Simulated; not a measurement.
**Formation energy and levels of the self-interstitial K_i (4-fold void) in K2PtC2 (P-3m1)**

Aim: at which Fermi levels does K_i (4-fold void) in K2PtC2 (P-3m1) change its charge? The model is a cell of 40 host atoms with 1 K put in.

Method: place-levels on LDA runs: charge-transition levels and formation energies with image-charge correction and potential alignment at the atomic sites.

**1. Set-up**

The cell holds 41 atoms: 17 K, 8 Pt and 16 C. Its edges and angles: a = 9.944 Å, b = 9.944 Å, c = 10.318 Å, α = 90.0°, β = 90.0°, γ = 120.0°. It derives from K2PtC2 (space group P-3m1). Nearest the centre at fractional (0.348, 0.240, 0.344): K41 at 0.00 Å, K1 at 2.44 Å, C34 at 2.45 Å, Pt33 at 2.45 Å, K2 at 2.49 Å, K7 at 2.85 Å, K21 at 2.86 Å, C40 at 3.17 Å.

Structure file:

```xyz
41
Lattice="9.9444 0.0000 0.0000 -4.9722 8.6121 0.0000 0.0000 0.0000 10.3180" Properties=species:S:1:pos:R:3 pbc="T T T"
K     0.0000    2.8707    3.9983
K     2.4861    1.4353    1.1607
Pt    0.0000    0.0000    2.5795
C     0.0000    0.0000    4.5265
C     0.0000    0.0000    0.6325
K     0.0000    2.8707    9.1573
K     2.4861    1.4353    6.3197
Pt    0.0000    0.0000    7.7385
C     0.0000    0.0000    9.6855
C     0.0000    0.0000    5.7914
K    -2.4861    7.1767    3.9983
K     0.0000    5.7414    1.1607
Pt   -2.4861    4.3060    2.5795
C    -2.4861    4.3060    4.5265
C    -2.4861    4.3060    0.6325
K    -2.4861    7.1767    9.1573
K     0.0000    5.7414    6.3197
Pt   -2.4861    4.3060    7.7385
C    -2.4861    4.3060    9.6855
C    -2.4861    4.3060    5.7914
K     4.9722    2.8707    3.9983
K     7.4583    1.4353    1.1607
Pt    4.9722    0.0000    2.5795
C     4.9722    0.0000    4.5265
C     4.9722    0.0000    0.6325
K     4.9722    2.8707    9.1573
K     7.4583    1.4353    6.3197
Pt    4.9722    0.0000    7.7385
C     4.9722    0.0000    9.6855
C     4.9722    0.0000    5.7914
K     2.4861    7.1767    3.9983
K     4.9722    5.7414    1.1607
Pt    2.4861    4.3060    2.5795
C     2.4861    4.3060    4.5265
C     2.4861    4.3060    0.6325
K     2.4861    7.1767    9.1573
K     4.9722    5.7414    6.3197
Pt    2.4861    4.3060    7.7385
C     2.4861    4.3060    9.6855
C     2.4861    4.3060    5.7914
K     2.2621    2.0673    3.5543
```

Screening for the image-charge correction: ε∞ = (3.57, 3.57, 16.94), ε0 = (5.69, 5.69, 25.27), computed on the host (DFPT, LDA).

The cell's shortest repeat is 9.9 Å.

**2. The runs of each charge state**

A transition level is the Fermi level at which two charge states cost the same, so each charge needs its own total energy, at its own relaxed structure.

Each atom starts 0.05 Å or so off its site in a random direction. Forces are taken at one point at (¼, ¼, ¼). The cell holds 1 electron more than the neutral one, with a uniform background that keeps it neutral on the whole.

One state's input; the others differ in charge, spin, start and seed, and in occupations where the table says so.

File qm1.relax/input.yaml:

```yaml
crystal:
  lattice:
    - [4.97218275, 3.0e-08, 0.0]
    - [-2.4860914, 4.30603656, 0.0]
    - [0.0, 0.0, 5.15899584]
  atoms:
    - { symbol: K, position: [0.33333333, 0.66666667, 0.77501362] }
    - { symbol: K, position: [0.66666667, 0.33333333, 0.22498638] }
    - { symbol: Pt, position: [0.0, 0.0, 0.5] }
    - { symbol: C, position: [0.0, 0.0, 0.87740809] }
    - { symbol: C, position: [0.0, 0.0, 0.12259191] }
  supercell: [2, 2, 2]
  defects:
    - { interstitial: { symbol: K, position: [0.347501, 0.240046, 0.344472] } }
total_charge: -1
basis:
  ecutwfc: 420
  xc_grid: 2
hamiltonian:
  xc: lda
kpoints:
  mp_grid: { grid: [1, 1, 1], shift: [0.25, 0.25, 0.25] }
scf:
  occupations: { method: fixed }
  max_iter: 100
output:
  forces: true
  charged_corrections: { epsilon: [3.57, 3.57, 16.94], static_epsilon: [5.69, 5.69, 25.27] }
relax:
  f_tol: 0.02
  max_steps: 80
  random_displacement: { amplitude: 0.05, seed: 2981 }
checkpoint:
  write: "../qm1.relax.run"
  compress: false
  write_wavefunctions: true
  write_every: 100000
```

Started as:

```console
> dft run input.yaml --threads 2 --pin off --max-ram 3768MiB --backend cpu --events-out ev --progress --plain --runs-dir out
```

The run of this state that the levels use, under LDA:

File qm1.point/input.yaml:

```yaml
crystal:
  checkpoint: "../qm1.relax.run"
  host: checkpoint
total_charge: -1
basis:
  ecutwfc: 420
  xc_grid: 2
hamiltonian:
  xc: lda
kpoints:
  mp_grid: { grid: [1, 1, 1], shift: [0.25, 0.25, 0.25] }
scf:
  occupations: { method: fixed }
  max_iter: 100
output:
  forces: true
  eigenvalues: true
  charged_corrections:
    epsilon: [3.57, 3.57, 16.94]
    static_epsilon: [5.69, 5.69, 25.27]
    defect_position: [0.347501, 0.240046, 0.344472]
  eigenstates: { localisation: true }
  populations: true
  band_densities: [{ bands: [v1, v1] }, { bands: [c1, c1] }]
  write_density: true
  write_potential: true
  volumetric_format: npy
checkpoint:
  write: "../qm1.point.run"
  compress: false
  write_wavefunctions: false
  write_every: 100000
```

Relaxations under LDA at one point at (¼, ¼, ¼); times on 2 threads of Arm Neoverse V2, shared host:

| charge | moment (μB) | occupations | outcome | steps | largest displacement against the far atoms (Å) | time |
| --- | --- | --- | --- | --- | --- | --- |
| −1 | 0 | fixed | converged | 9 | 0.71 | 2.3 min |
| 0 | 1 | fixed | converged | 8 | 0.72 | 4.3 min |
| +1 | 0 | fixed | converged | 6 | 0.71 | 88 s |

Single points under LDA at one point at (¼, ¼, ¼); times on 2 threads of Arm Neoverse V2, shared host:

| charge | moment (μB) | occupations | outcome | time |
| --- | --- | --- | --- | --- |
| −1 | 0 | fixed | converged | 35 s |
| 0 | 1 | fixed | converged | 70 s |
| +1 | 0 | fixed | converged | 27 s |

Distances (Å) from K41 to the nearest atoms after relaxation with LDA:

| charge | moment (μB) | 1. | 2. | 3. | 4. | 5. | 6. |
| --- | --- | --- | --- | --- | --- | --- | --- |
| −1 | 0 | C 2.88 | C 2.93 | C 2.93 | K 3.03 | K 3.03 | K 3.06 |
| 0 | 1 | C 2.90 | C 2.92 | C 2.93 | K 3.04 | K 3.05 | K 3.05 |
| +1 | 0 | C 2.92 | C 2.93 | C 2.93 | K 3.06 | K 3.06 | Pt 3.06 |

**3. Levels against the band edges, LDA**

A charged cell interacts with its images and the background, and its potential has another zero than the host's. place-levels removes the first by a point-charge model, screened by the static dielectric constant since the ions have relaxed around the charge, and the second by comparing potentials at atoms far from the defect.

The host is a run of the defect-free crystal in the same cutoffs, grids and k-points, so that basis and sampling errors cancel in part in the differences. The host is run in a cell of 5 atoms on a matching mesh. Its band edges are searched through the zone by a band path, so the gap is smaller than, or equal to, that on the mesh. Chemical potentials are energies per atom of K (bcc), run with the same functional and cutoff.

File levels.point.yaml:

```yaml
host:
  run: host.point.run
states: [qm1.point.run, q0_M1.point.run, qp1.point.run]
geometry_from:
  qm1.point.run: qm1.relax.run
  q0_M1.point.run: q0_M1.relax.run
  qp1.point.run: qp1.relax.run
  host.point.run: host.relax.run
chemical_potentials:
  K:
    energy: -1496.252767
    dataset: <sha256 of the dataset>
```

Started as:

```console
> dft place-levels levels.point.yaml -- --threads 2 --pin off --max-ram 3768MiB
```

Numbers of over 12 decimals in the logs are rounded to 6 here.

The log of the run:

```text
[... repeated set-up lines and file paths are left out, and long positions are rounded to six places ...]
(+1/0) 0.916 eV above the valence edge (+1.530 eV without the band-filling correction), in the conduction band
(0/-1) 0.929 eV above the valence edge (+1.784 eV without the band-filling correction), in the conduction band
formation energy of charge +1: -0.649 eV with the Fermi level at the valence edge
formation energy of charge 0: +0.267 eV with the Fermi level at the valence edge
formation energy of charge -1: +1.197 eV with the Fermi level at the valence edge
  edges by lda, gap 0.896 eV; the host is sampled to repeats of 14.33 Å
  the defect's cells are sampled to repeats of 14.33 Å, like sampling
  charge +1: -127292.5845 eV with its correction of +0.446 eV, at epsilon [5.69, 5.69, 25.27], aligned at sites: +0.2496 eV, mean over 20 atomic sites at or beyond 4.97 Å from the defect at [0.3475, 0.2400, 0.3445], with +0.000000 for the charge's moments and [...]
  charge 0: +0.000 eV for its dipole among its images, +0.000 omitted
  charge -1: -127277.2171 eV with its correction of -0.201 eV, at epsilon [5.69, 5.69, 25.27], aligned at sites: +0.3973 eV, mean over 20 atomic sites at or beyond 4.97 Å from the defect at [0.3475, 0.2400, 0.3445], with +0.000000 for the charge's moments and [...]
  of states[2] (qp1.point.run): how wide its charge is, is not read beside other atoms or cores, and a band state would take no correction. [...]
  of states[1] (q0_M1.point.run): a band-filling correction moves a carrier to the host's band edge, which changes its energy by -0.614 eV; its displacements don't fall off away from the defect: farther atoms stand 0.074 Å off the host's places. [...]
  of states[0] (qm1.point.run): how wide its charge is, is not read beside other atoms or cores, and a band state would take no correction. [...]
```

Elapsed: 0.14 s, on 2 threads of Arm Neoverse V2, shared host.

Levels between the charges placed, in eV above the valence top:

|  | gap (eV) | (+1/0) | (0/−1) |
| --- | --- | --- | --- |
| LDA | 0.90 | 0.92 | 0.93 |

Corrections by state:

| charge | moment (μB) | image terms and alignment (eV) | band filling (eV) | ε used | over the lowest of its charge, as the program ranks them, band filling apart (eV) |
| --- | --- | --- | --- | --- | --- |
| +1 | 0.0 | 0.446 | - | principal values (5.69, 5.69, 25.27) | 0.000 |
| 0 | 1.0 | 0.000 | -0.614 | - | 0.000 |
| −1 | 0.0 | -0.201 | -1.469 | principal values (5.69, 5.69, 25.27) | 0.000 |

From the program's caveats on the states, each cut to its opening words:

- charge +1, −1: how wide its charge is, is not read beside other atoms or cores, and a band state would take no correction
- charge +1: its displacements don't fall off away from the defect: farther atoms stand 0.061 Å off the host's places
- charge 0 (1 μB): a band-filling correction moves a carrier to the host's band edge, which changes its energy by -0.614 eV
- charge 0 (1 μB): its displacements don't fall off away from the defect: farther atoms stand 0.074 Å off the host's places
- charge −1: a band-filling correction moves a carrier to the host's band edge, which changes its energy by -1.469 eV
- charge −1: its displacements don't fall off away from the defect: farther atoms stand 0.096 Å off the host's places

Formation energies (eV), elemental references (Δμ(K) = 0.00 eV):

| charge | Fermi level at the valence top | at the conduction bottom |
| --- | --- | --- |
| +1 | -0.65 | 0.25 |
| 0 | 0.27 | 0.27 |
| −1 | 1.20 | 0.30 |

**4. What came out**

```
gap of the host                                                             : 0.90 eV (LDA)
level (plus 1/0)                                                            : 0.92 eV above the valence top, past the conduction bottom (1.53 eV above the valence top without the band-filling term)
level (0/minus 1)                                                           : 0.93 eV above the valence top, past the conduction bottom (1.78 eV above the valence top without the band-filling term)
lowest of the charges placed, just above the valence top (0.02 eV)          : +1
lowest of the charges placed, just below the conduction bottom (0.02 eV)    : +1
lowest formation energy at mid-gap of the charges run, elemental references : -0.20 eV
```

**Reading.** Of the charges placed (−1, 0 and +1), +1 is the lowest from 0.02 eV above the valence top to 0.02 eV below the conduction bottom, a gap of 0.90 eV. Charges above +1 were not placed, so these runs say nothing of levels that involve them. States placed: +1 at 0 μB; 0 at 1 μB; −1 at 0 μB. Other spin states or structures, where not listed, weren't placed. The program finds carriers beyond a band edge of the host and adds a band-filling term at charge −1 (-1.47 eV) and 0 (-0.61 eV); steps to such a charge show no bound level, and a defect level inside a band would be read the same way. What this leaves open: one k-point off the zone centre stands for the whole zone; LDA makes the gap too small and tends to spread out bound carriers; spin–orbit coupling, which can matter with heavy atoms, is left out.

[Logs are printed without paths, hosts, clocks, repeated set-up lines and the standing remarks that a program may print on its own settings, such as how far it seeks lower states.]

[Hosts, paths, dates, database ids (printed as entryN), source tags and the programs' standing remarks are cut or masked in the printed files.]

[Where a table of states has a column of steps, it counts the stored structures, which are thinned; the runs took as many ionic steps or more.]

[A defect's name tells the site on which it was built; relaxed atoms can leave that site.]

[For some hosts the program warned that the k-mesh of the response run may be too coarse for force constants and the static dielectric constant; such warnings are not shown here.]
